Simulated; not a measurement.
## Charge state +2 of V_O (site 1) in Sc2Si2O7 (C2/m)

Wanted: the geometry of V_O (site 1) at charge +2 in Sc2Si2O7 (C2/m), and the states that it brings. We take a cell of 88 host atoms with 1 O taken out.

Main program and level: unnamed code; plane-wave PAW DFT, PBEsol; relaxation and single points of a defect supercell at fixed charge in a uniform background.

## Step 1: Starting point

The cell holds 87 atoms: 16 Sc, 16 Si and 55 O. Its edges and angles: a = 10.679 Å, b = 10.679 Å, c = 9.390 Å, α = 97.6°, β = 97.6°, γ = 105.3°. It derives from Sc2Si2O7 (space group C2/m). Nearest the centre at fractional (0.539, 0.698, 0.606): Si80 at 1.64 Å, Sc35 at 2.07 Å, Sc78 at 2.17 Å, O27 at 2.56 Å, O85 at 2.63 Å, O86 at 2.69 Å, O83 at 2.70 Å, O87 at 2.74 Å. The cell carries charge +2.

Structure file:

```xyz
87
Lattice="6.4794 -8.4892 -0.0015 6.4794 8.4892 -0.0015 -2.0569 0.0000 9.1623" Properties=species:S:1:pos:R:3 pbc="T T T"
Sc    3.2397    1.6168   -0.0007
Sc    3.2397   -1.6168   -0.0007
Si    1.0461    0.0000    1.8655
Si    4.4048    0.0000    2.7142
O     4.1369   -1.3483    3.6095
O     1.3140   -1.3483    0.9702
O     1.3140    1.3483    0.9702
O     4.1369    1.3483    3.6095
O    -0.5142    0.0000    2.2906
O     3.6212    0.0000    1.2753
O     1.8298    0.0000    3.3044
Sc    2.2112    1.6168    4.5804
Sc    2.2112   -1.6168    4.5804
Si    0.0176    0.0000    6.4466
Si    3.3764    0.0000    7.2953
O     3.1085   -1.3483    8.1906
O     0.2855   -1.3483    5.5514
O     0.2855    1.3483    5.5514
O     3.1085    1.3483    8.1906
O    -1.5427    0.0000    6.8717
O     2.5927    0.0000    5.8564
O     0.8013    0.0000    7.8855
Sc    6.4794    5.8614   -0.0015
Sc    6.4794    2.6279   -0.0015
Si    4.2858    4.2446    1.8647
Si    7.6445    4.2446    2.7135
O     7.3766    2.8964    3.6087
O     4.5537    2.8964    0.9695
O     4.5537    5.5929    0.9695
O     7.3766    5.5929    3.6087
O     2.7255    4.2446    2.2898
O     6.8609    4.2446    1.2745
O     5.0695    4.2446    3.3036
Sc    5.4509    5.8614    4.5797
Sc    5.4509    2.6279    4.5797
Si    3.2573    4.2446    6.4459
Si    6.6161    4.2446    7.2946
O     6.3482    2.8964    8.1899
O     3.5252    2.8964    5.5506
O     3.5252    5.5929    5.5506
O     6.3482    5.5929    8.1899
O     1.6970    4.2446    6.8710
O     5.8324    4.2446    5.8557
O     4.0410    4.2446    7.8848
Sc    6.4794   -2.6279   -0.0015
Sc    6.4794   -5.8614   -0.0015
Si    4.2858   -4.2446    1.8647
Si    7.6445   -4.2446    2.7135
O     7.3766   -5.5929    3.6087
O     4.5537   -5.5929    0.9695
O     4.5537   -2.8964    0.9695
O     7.3766   -2.8964    3.6087
O     2.7255   -4.2446    2.2898
O     6.8609   -4.2446    1.2745
O     5.0695   -4.2446    3.3036
Sc    5.4509   -2.6279    4.5797
Sc    5.4509   -5.8614    4.5797
Si    3.2573   -4.2446    6.4459
Si    6.6161   -4.2446    7.2946
O     6.3482   -5.5929    8.1899
O     3.5252   -5.5929    5.5506
O     3.5252   -2.8964    5.5506
O     6.3482   -2.8964    8.1899
O     1.6970   -4.2446    6.8710
O     5.8324   -4.2446    5.8557
O     4.0410   -4.2446    7.8848
Sc    9.7191    1.6168   -0.0022
Sc    9.7191   -1.6168   -0.0022
Si    7.5255    0.0000    1.8640
Si   10.8842    0.0000    2.7127
O    10.6164   -1.3483    3.6080
O     7.7934   -1.3483    0.9687
O     7.7934    1.3483    0.9687
O    10.6164    1.3483    3.6080
O     5.9652    0.0000    2.2891
O    10.1006    0.0000    1.2738
O     8.3092    0.0000    3.3029
Sc    8.6906    1.6168    4.5789
Sc    8.6906   -1.6168    4.5789
Si    6.4970    0.0000    6.4451
Si    9.8558    0.0000    7.2939
O     9.5879   -1.3483    8.1891
O     6.7649   -1.3483    5.5499
O     9.5879    1.3483    8.1891
O     4.9367    0.0000    6.8702
O     9.0721    0.0000    5.8550
O     7.2807    0.0000    7.8841
```

Known beforehand: the electronic dielectric constant, principal values (3.42, 3.63, 3.74), and the static one, principal values (9.15, 10.01, 12.25), computed on the host (DFPT, PBEsol).

The cell's shortest repeat is 9.4 Å.

## Step 2: Relaxing the atoms, PBEsol

Each atom starts 0.03 Å or so off its site in a random direction. Forces are taken at the zone centre alone. The cell holds 2 electrons fewer than the neutral one, with a uniform background that keeps it neutral on the whole.

A first try with fixed occupations did not converge (100 cycles in all, 48 s). This run has a Fermi–Dirac width of 0.01 eV.

The input, qp2.relax_smeared/input.yaml:

```yaml
crystal:
  lattice:
    - [3.23970323, -4.24461095, -0.00073811]
    - [3.23970323, 4.24461095, -0.00073811]
    - [-1.02847496, 0.0, 4.58114321]
  atoms:
    - { symbol: Sc, position: [0.30955155, 0.69044845, 0.0] }
    - { symbol: Sc, position: [0.69044845, 0.30955155, 0.0] }
    - { symbol: Si, position: [0.22609823, 0.22609823, 0.40727972] }
    - { symbol: Si, position: [0.77390177, 0.77390177, 0.59272028] }
    - { symbol: O, position: [0.92239683, 0.60475754, 0.78813992] }
    - { symbol: O, position: [0.39524246, 0.07760317, 0.21186008] }
    - { symbol: O, position: [0.07760317, 0.39524246, 0.21186008] }
    - { symbol: O, position: [0.60475754, 0.92239683, 0.78813992] }
    - { symbol: O, position: [0.0, 0.0, 0.5] }
    - { symbol: O, position: [0.60309076, 0.60309076, 0.27857104] }
    - { symbol: O, position: [0.39690924, 0.39690924, 0.72142896] }
  supercell: [2, 2, 2]
  defects: [{ vacancy: 83 }]
total_charge: 2
basis:
  ecutwfc: 420
  xc_grid: 2
hamiltonian:
  xc: pbesol
kpoints:
  mp_grid: { grid: [1, 1, 1] }
scf:
  occupations: { method: fermi_dirac, width: 0.01 }
  max_iter: 100
output:
  forces: true
  charged_corrections:
    epsilon: [[3.73, 0.0, 0.05], [0.0, 3.63, 0.0], [0.05, 0.0, 3.43]]
    static_epsilon: [[12.14, 0.0, -0.56], [0.0, 10.01, 0.0], [-0.56, 0.0, 9.26]]
relax:
  f_tol: 0.02
  max_steps: 80
  random_displacement: { amplitude: 0.03, seed: 1106 }
checkpoint:
  write: "../qp2.relax_smeared.run"
  compress: false
  write_wavefunctions: true
  write_every: 100000
```

Launch:

```
dft run input.yaml --threads 4 --pin off --max-ram 6594MiB --backend cpu --events-out ev --progress --plain --runs-dir out
```

Numbers of over 12 decimals in the logs are rounded to 6 here.

Log:

```text
[... repeated set-up lines and file paths are left out, and long positions are rounded to six places ...]
Engine: dft, aarch64-unknown-linux-gnu
Pseudopotentials: kind: paw
Pseudopotential: Sc, paw, valence charge 11, recommended cutoff 420 eV (normal), Sc.paw
Pseudopotential: Si, paw, valence charge 4, recommended cutoff 420 eV (normal), Si.paw
Pseudopotential: O, paw, valence charge 6, recommended cutoff 420 eV (normal), O.paw
Functional definition: PBEsol
  exchange = pbesol_x
  correlation = pbesol_c
Crystal: 87 atoms, lattice volume = 1007.894 Å³
Basis set: ecut = 420 eV, 19713 PW (Γ), exchange–correlation on 144×144×128 points (8 copies of the dense FFT grid, shifted against one another)
Bands: 371, of which v1, the nominal top of the filled ones, is band 284 counted from 1 (283 counted from 0)
Symmetry: 1 space group operations
k-points: 1
Non-local potential: Sc, projectors of the file, l = 0: 3, l = 1: 2, l = 2: 3, l = 3: 1
Non-local potential: Si, projectors of the file, l = 0: 2, l = 1: 2, l = 2: 2
Non-local potential: O, projectors of the file, l = 0: 2, l = 1: 2, l = 2: 1
PAW form: soft (Blöchl's): semilocal exchange-correlation on the pseudo side does not see the compensation charge
PAW frozen core: Sc, regenerated for the run's functional, and the local potential with it (the file was generated under x = pbe(κ = 0.804, μ = 0.219515), c = pbe(β = 0.066725))
PAW frozen core: Si, regenerated for the run's functional, and the local potential with it (the file was generated under x = pbe(κ = 0.804, μ = 0.219515), c = pbe(β = 0.066725))
PAW frozen core: O, regenerated for the run's functional, and the local potential with it (the file was generated under x = pbe(κ = 0.804, μ = 0.219515), c = pbe(β = 0.066725))
PAW one-centre angular grid: Sc, 590 points (default); XC on 64 Gauss nodes
PAW one-centre angular grid: Si, 110 points (default); XC on 64 Gauss nodes
PAW one-centre angular grid: O, 110 points (default); XC on 64 Gauss nodes
Initial density: superposition of atomic densities (neutral atoms scaled as one to the charged cell's electrons: chi_scale 0, normalization atom), corrected by the library's trained network
Initial wavefunctions: pseudopotential atomic-orbital guess
Functional: x = pbesol(κ = 0.804, μ = 0.123457), c = pbesol(β = 0.046)
SCF iter   1: F=—  HF=-74726.194421 eV  |F-HF|=—  |Δ(HF+E_count)|=         —  Δρ=1.43e-2  dr2=7.82e0  ethr=1.77e-3  ⟨swp⟩=6.0  Hψ=1538  notcnv=0
preconditioner: auto → Resta (q_TF=auto, 2.480 Å⁻¹)  ε∞=4.0  [insulator: Δε(μ)=1.955 eV  Ē_g=15.703 eV  σ=0.010 eV  W_gap=1.00  n_scr=258 (ndim 8)  ℏωp=27.1 eV  f_vac=0.046  D(μ)=0.00/eV (n_scr^D=0)  ε∞_Penn≈4.0]
SCF iter   2: F=—  HF=-74724.287731 eV  |F-HF|=—  |Δ(HF+E_count)|=    1.91e0  Δρ=7.31e-3  dr2=2.04e0  ethr=1.38e-3  ⟨swp⟩=3.0  Hψ=599  notcnv=0  defer=83
SCF iter   3: F=—  HF=-74724.601079 eV  |F-HF|=—  |Δ(HF+E_count)|=   3.13e-1  Δρ=2.13e-2  dr2=1.26e1  ethr=3.58e-4  ⟨swp⟩=4.0  Hψ=565  notcnv=0  defer=83  recentre
SCF iter   4: F=—  HF=-74723.932223 eV  |F-HF|=—  |Δ(HF+E_count)|=   6.69e-1  Δρ=5.96e-3  dr2=8.39e-1  ethr=3.58e-4  ⟨swp⟩=3.0  Hψ=448  notcnv=0  defer=80
SCF iter   5: F=—  HF=-74723.818204 eV  |F-HF|=—  |Δ(HF+E_count)|=   1.14e-1  Δρ=3.45e-3  dr2=2.87e-1  ethr=1.48e-4  ⟨swp⟩=2.0  Hψ=298  notcnv=0  defer=80
SCF iter   6: F=—  HF=-74723.794462 eV  |F-HF|=—  |Δ(HF+E_count)|=   2.37e-2  Δρ=3.58e-3  dr2=3.43e-1  ethr=5.05e-5  ⟨swp⟩=2.0  Hψ=306  notcnv=0  defer=80
SCF iter   7: F=—  HF=-74723.826090 eV  |F-HF|=—  |Δ(HF+E_count)|=   3.16e-2  Δρ=4.22e-3  dr2=4.04e-1  ethr=5.05e-5  ⟨swp⟩=2.0  Hψ=409  notcnv=0  defer=80
SCF iter   8: F=—  HF=-74723.803163 eV  |F-HF|=—  |Δ(HF+E_count)|=   2.29e-2  Δρ=2.96e-3  dr2=2.62e-1  ethr=5.05e-5  ⟨swp⟩=2.0  Hψ=428  notcnv=0  defer=80
SCF iter   9: F=—  HF=-74723.789072 eV  |F-HF|=—  |Δ(HF+E_count)|=   1.41e-2  Δρ=1.07e-3  dr2=2.66e-2  ethr=4.61e-5  ⟨swp⟩=2.0  Hψ=292  notcnv=0  defer=80
SCF iter  10: F=—  HF=-74723.788505 eV  |F-HF|=—  |Δ(HF+E_count)|=   5.67e-4  Δρ=1.14e-3  dr2=4.45e-2  ethr=4.68e-6  ⟨swp⟩=2.0  Hψ=292  notcnv=0  defer=80
SCF iter  11: F=—  HF=-74723.787313 eV  |F-HF|=—  |Δ(HF+E_count)|=   1.19e-3  Δρ=5.97e-4  dr2=9.78e-3  ethr=4.68e-6  ⟨swp⟩=1.0  Hψ=291  notcnv=0  defer=80
SCF iter  12: F=—  HF=-74723.787982 eV  |F-HF|=—  |Δ(HF+E_count)|=   6.70e-4  Δρ=5.10e-4  dr2=8.13e-3  ethr=1.72e-6  ⟨swp⟩=1.0  Hψ=291  notcnv=0  defer=80
SCF iter  13: F=—  HF=-74723.787885 eV  |F-HF|=—  |Δ(HF+E_count)|=   9.66e-5  Δρ=3.69e-4  dr2=4.40e-3  ethr=1.43e-6  ⟨swp⟩=1.0  Hψ=291  notcnv=0  defer=80
SCF iter  14: F=—  HF=-74723.787816 eV  |F-HF|=—  |Δ(HF+E_count)|=   6.92e-5  Δρ=1.43e-4  dr2=6.35e-4  ethr=7.75e-7  ⟨swp⟩=1.0  Hψ=291  notcnv=0  defer=80
SCF iter  15: F=—  HF=-74723.787804 eV  |F-HF|=—  |Δ(HF+E_count)|=   1.20e-5  Δρ=2.05e-5  dr2=1.21e-5  ethr=1.12e-7  ⟨swp⟩=1.0  Hψ=291  notcnv=0  defer=80
SCF iter  16: F=—  HF=-74723.787804 eV  |F-HF|=—  |Δ(HF+E_count)|=   1.61e-7  Δρ=2.16e-5  dr2=1.41e-5  ethr=1.76e-9  ⟨swp⟩=3.0  Hψ=822  notcnv=0
SCF iter  17: F=-74723.787803 eV  HF=-74723.787804 eV  |F-HF|=6.71e-7  |Δ(HF+E_count)|=   2.78e-7  Δρ=5.78e-6  dr2=7.98e-7  ethr=1.76e-9  ⟨swp⟩=2.0  Hψ=715  notcnv=0
SCF 1 converged in 17 iterations: F = -74723.787803 eV  dr2 = 7.98e-7
  greatest PAW one-centre occupation: 0.998 electrons in one spin orbital (limit 2), on the Sc atom at site 66 (counted from 0), in its partial waves of l = 0
relax step   1: F+E_penalty+E_count = -74723.78780343 eV  Δ(F+E_penalty+E_count) = +0.000e0 eV  max|allowed force component| = 3.398e0 eV/Å  Δτ_max = 0.0000 Å  (17 SCF iters, dr2 threshold 1.00e-5 eV, accepted)
[... the SCF cycles and remarks between the steps are left out from here to the last step ...]
relax step   2: F+E_penalty+E_count = -74726.04732338 eV  Δ(F+E_penalty+E_count) = -2.260e0 eV  max|allowed force component| = 3.843e0 eV/Å  Δτ_max = 0.1973 Å  (7 SCF iters, dr2 threshold 1.00e-4 eV, accepted)
relax step   3: F+E_penalty+E_count = -74727.19063164 eV  Δ(F+E_penalty+E_count) = -1.143e0 eV  max|allowed force component| = 1.881e0 eV/Å  Δτ_max = 0.1948 Å  (6 SCF iters, dr2 threshold 1.00e-4 eV, accepted)
relax step   4: F+E_penalty+E_count = -74727.53134531 eV  Δ(F+E_penalty+E_count) = -3.407e-1 eV  max|allowed force component| = 9.558e-1 eV/Å  Δτ_max = 0.1947 Å  (6 SCF iters, dr2 threshold 1.00e-4 eV, accepted)
relax step   5: F+E_penalty+E_count = -74727.89922533 eV  Δ(F+E_penalty+E_count) = -3.679e-1 eV  max|allowed force component| = 1.092e0 eV/Å  Δτ_max = 0.2000 Å  (6 SCF iters, dr2 threshold 1.00e-4 eV, accepted)
relax step   6: F+E_penalty+E_count = -74728.36067960 eV  Δ(F+E_penalty+E_count) = -4.615e-1 eV  max|allowed force component| = 1.287e0 eV/Å  Δτ_max = 0.1946 Å  (6 SCF iters, dr2 threshold 1.00e-4 eV, accepted)
relax step   7: F+E_penalty+E_count = -74728.81133685 eV  Δ(F+E_penalty+E_count) = -4.507e-1 eV  max|allowed force component| = 6.390e-1 eV/Å  Δτ_max = 0.1963 Å  (6 SCF iters, dr2 threshold 1.00e-4 eV, accepted)
relax step   8: F+E_penalty+E_count = -74728.89294637 eV  Δ(F+E_penalty+E_count) = -8.161e-2 eV  max|allowed force component| = 2.594e-1 eV/Å  Δτ_max = 0.0610 Å  (5 SCF iters, dr2 threshold 1.00e-4 eV, accepted)
relax step   9: F+E_penalty+E_count = -74728.93598873 eV  Δ(F+E_penalty+E_count) = -4.304e-2 eV  max|allowed force component| = 6.676e-2 eV/Å  Δτ_max = 0.1348 Å  (6 SCF iters, dr2 threshold 1.11e-5 eV, accepted)
relax step  10: F+E_penalty+E_count = -74728.93908717 eV  Δ(F+E_penalty+E_count) = -3.098e-3 eV  max|allowed force component| = 5.843e-2 eV/Å  Δτ_max = 0.0267 Å  (7 SCF iters, accepted)
SCF iter   1: F=—  HF=-74728.938862 eV  |F-HF|=—  |Δ(HF+E_count)|=         —  Δρ=4.44e-4  dr2=1.42e-3  ethr=2.09e-6  ⟨swp⟩=4.0  Hψ=828  notcnv=0  defer=83
SCF iter   2: F=—  HF=-74728.938555 eV  |F-HF|=—  |Δ(HF+E_count)|=   3.06e-4  Δρ=2.28e-4  dr2=3.62e-4  ethr=2.50e-7  ⟨swp⟩=1.0  Hψ=427  notcnv=0  defer=83
SCF iter   3: F=—  HF=-74728.938475 eV  |F-HF|=—  |Δ(HF+E_count)|=   8.02e-5  Δρ=8.70e-5  dr2=5.97e-5  ethr=6.38e-8  ⟨swp⟩=2.0  Hψ=554  notcnv=0  defer=83
SCF iter   4: F=—  HF=-74728.940055 eV  |F-HF|=—  |Δ(HF+E_count)|=   1.58e-3  Δρ=2.09e-5  dr2=3.51e-6  ethr=1.05e-8  ⟨swp⟩=2.0  Hψ=502  notcnv=0  defer=83
SCF iter   5: F=—  HF=-74728.940055 eV  |F-HF|=—  |Δ(HF+E_count)|=   3.42e-7  Δρ=6.30e-6  dr2=3.90e-7  ethr=6.18e-10  ⟨swp⟩=2.0  Hψ=502  notcnv=0  defer=83
SCF iter   6: F=-74728.940056 eV  HF=-74728.940056 eV  |F-HF|=3.15e-8  |Δ(HF+E_count)|=   1.77e-7  Δρ=3.34e-6  dr2=9.16e-8  ethr=1.76e-11  ⟨swp⟩=4.0  Hψ=1154  notcnv=0
SCF 11 converged in 6 iterations: F = -74728.940056 eV  dr2 = 9.16e-8
relax step  11: F+E_penalty+E_count = -74728.94005560 eV  Δ(F+E_penalty+E_count) = -9.684e-4 eV  max|allowed force component| = 6.577e-3 eV/Å  Δτ_max = 0.0107 Å  (6 SCF iters, accepted)
NSCF: frozen V_eff on 1 k-points
the band table was solved once a step of the walk had ended and its energy, with any forces and stress, was formed, with the checks that follow a solve (1459 applications of the Hamiltonian). They found nothing against the state; [...]
SCF converged after 6 iterations
Free energy (F): -74728.940056 eV
Harris-Foulkes:  -74728.940056 eV  (|F-HF|=3.15e-8)
Internal energy: -74728.940056 eV  (E = F + TS)
E sigma→0 (E₀):  -74728.940056 eV
Fermi energy:    8.286359 eV
--- Per-component energies (eV) ---
  E_band       = -3327.281091
  E_kinetic    = 14638.579257
  E_local      = -36555.902209  (includes V_loc(G=0)·N_el)
  E_nonlocal   = 4301.289966
  E_hartree    = 13076.022549
  E_xc         = -6583.001122
  E_vxc        = -8012.207945  (∫ρ·V_xc dr)
  E_paw        = -31278.817441  (= ΣΔE_a)
  E_vpaw       = -3851.228474  (= ΣTr[D̂ρ^β])
  E_aug_tail   = 0.138937  (compensation charges beyond the density's cutoff)
  E_ewald      = -32331.760198
  E_core_change = 4.510206  (= ΣΔE_core)
  E_smearing   = -0.000000  (= −TS)
  E_closure    = -0.000000  (closes the sum)
  E_deformation_potential = 31.965624  (in the stress; not in F)
  Σ components = -74728.940056   (vs F -74728.940056, Δ=0.00e0)
--- Forces (eV/Å), atoms counted from 1 ---
  atom   1  Sc    -0.00003894    -0.00388849    -0.00040839
  atom   2  Sc     0.00140851    -0.00149606    -0.00131323
  [... 24 atoms left out ...]
  atom  27  O     -0.00085956     0.00099856     0.00012147
  [... 7 atoms left out ...]
  atom  35  Sc     0.00137526     0.00106179     0.00167575
  [... 7 atoms left out ...]
  atom  43  O      0.00043840    -0.00022573    -0.00226598
  [... 33 atoms left out ...]
  atom  77  O      0.00053360     0.00061695    -0.00093434
  atom  78  Sc    -0.00184799     0.00182648     0.00006015
  [... 1 atom left out ...]
  atom  80  Si     0.00271003     0.00491323     0.00014336
  [... 2 atoms left out ...]
  atom  83  O     -0.00040229    -0.00165796    -0.00488088
  [... 1 atom left out ...]
  atom  85  O     -0.00363834     0.00158553     0.00090173
  atom  86  O      0.00321032    -0.00057577     0.00213593
  atom  87  O      0.00199648     0.00317483    -0.00211360
  max |Σ_I F_I| component: 1.28e-4 eV/Å
--- Charged-cell corrections in eV (Makov–Payne, q = +2.000 e, ε = [[12.140, 0.000, -0.560], [0.000, 10.010, 0.000], [-0.560, 0.000, 9.260]]) ---
  F (periodic)     = -74728.940056  (uncorrected; the corrections below are reported, never added to it)
  E_corr1          = +0.789396  (monopole, q²α_M/2ε̄L, of the cell on which ε is isotropic)
  F Makov-Payne    = -74728.150659  (F + E_corr1; no measured alignment; for a localised charge, not one spread in a band: unchecked)
  no potential alignment in this run, which stands beside a crystal: run the host's input off dft write-host-input, and read the two finished runs by dft place-levels (neither reads a slab, a wire or a sheet, whose cell leaves a vacuum)
--- Band table (eV) ---
  k-point 0: bands = ["-41.2735", "-41.2260", "-41.1898", "-41.1882", [... 363 left out ...] "14.0561", "14.3060", "14.4704", "14.5148"]
--- Relaxed structure (11 steps of the walk, 11 accepted, 0 SCFs on fresh bases) ---
  F+E_penalty+E_count = -74728.94005560 eV   max|allowed force component| = 6.577e-3 eV/Å
  atoms:
    - { symbol: Sc, position: [0.150211, 0.347371, -0.003755] }
    - { symbol: Sc, position: [0.339168, 0.152085, 0.000432] }
    [... 24 atoms left out ...]
    - { symbol: O, position: [0.462152, 0.791103, 0.413384] }
    [... 7 atoms left out ...]
    - { symbol: Sc, position: [0.323200, 0.648918, 0.495731] }
    [... 7 atoms left out ...]
    - { symbol: O, position: [0.300076, 0.800583, 0.639477] }
    [... 33 atoms left out ...]
    - { symbol: O, position: [0.694735, 0.699446, 0.360119] }
    - { symbol: Sc, position: [0.668063, 0.863085, 0.487567] }
    [... 1 atom left out ...]
    - { symbol: Si, position: [0.666513, 0.548487, 0.765894] }
    [... 2 atoms left out ...]
    - { symbol: O, position: [0.699246, 0.532841, 0.603680] }
    [... 1 atom left out ...]
    - { symbol: O, position: [0.511659, 0.491383, 0.762390] }
    - { symbol: O, position: [0.789459, 0.802311, 0.636757] }
    - { symbol: O, position: [0.711336, 0.691972, 0.868137] }
```

The job ended after 96 s (4 threads of Arm Neoverse V2, shared host; peak memory 1.4 GiB; 6 min of CPU time).

Relaxation path:

```
step  energy less that of the first step (eV)  largest force component (eV/Å)
   1                                   0.0000                          3.3976
   2                                  -2.2595                          3.8429
   3                                  -3.4028                          1.8809
   4                                  -3.7435                          0.9558
   5                                  -4.1114                          1.0919
   6                                  -4.5729                          1.2874
   7                                  -5.0235                          0.6390
   8                                  -5.1051                          0.2594
   9                                  -5.1482                          0.0668
  10                                  -5.1513                          0.0584
  11                                  -5.1523                          0.0066
```

The atoms that moved most (Å, from the sites as typed, ahead of the random displacement, the mean shift of all atoms taken out):

```
atom      dx      dy      dz  length
Si80  -0.200  -1.004   0.569   1.171
 O63  -0.117   0.371  -0.319   0.503
 O53  -0.004  -0.337   0.212   0.398
 O42   0.007   0.300   0.093   0.314
 O60   0.042   0.251   0.062   0.262
Sc78   0.227   0.037  -0.115   0.257
Sc68   0.123   0.008   0.196   0.232
 O27  -0.107  -0.106   0.176   0.231
```

The largest force component ends at 0.0066 eV/Å, within the tolerance of 0.02 eV/Å. The energy fell by 5.15 eV, counted from the randomly displaced start.

The atoms nearest to the centre after the run:

```
atom  distance (Å)
Sc35         2.288
 O27         2.335
Sc78         2.431
 O86         2.575
 O83         2.761
 O85         2.780
Si80         2.809
 O87         2.890
```

Among the atoms that came to bonding distance: Si80–O63 1.75 Å (from 3.38).

[end of part 1 of 2]

[Logs are printed without paths, hosts, clocks, repeated set-up lines and the standing remarks that a program may print on its own settings, such as how far it seeks lower states.]

[Hosts, paths, dates, database ids (printed as entryN), source tags and the programs' standing remarks are cut or masked in the printed files.]

[A defect's name tells the site on which it was built; relaxed atoms can leave that site.]

[For some hosts the program warned that the k-mesh of the response run may be too coarse for force constants and the static dielectric constant; such warnings are not shown here.]
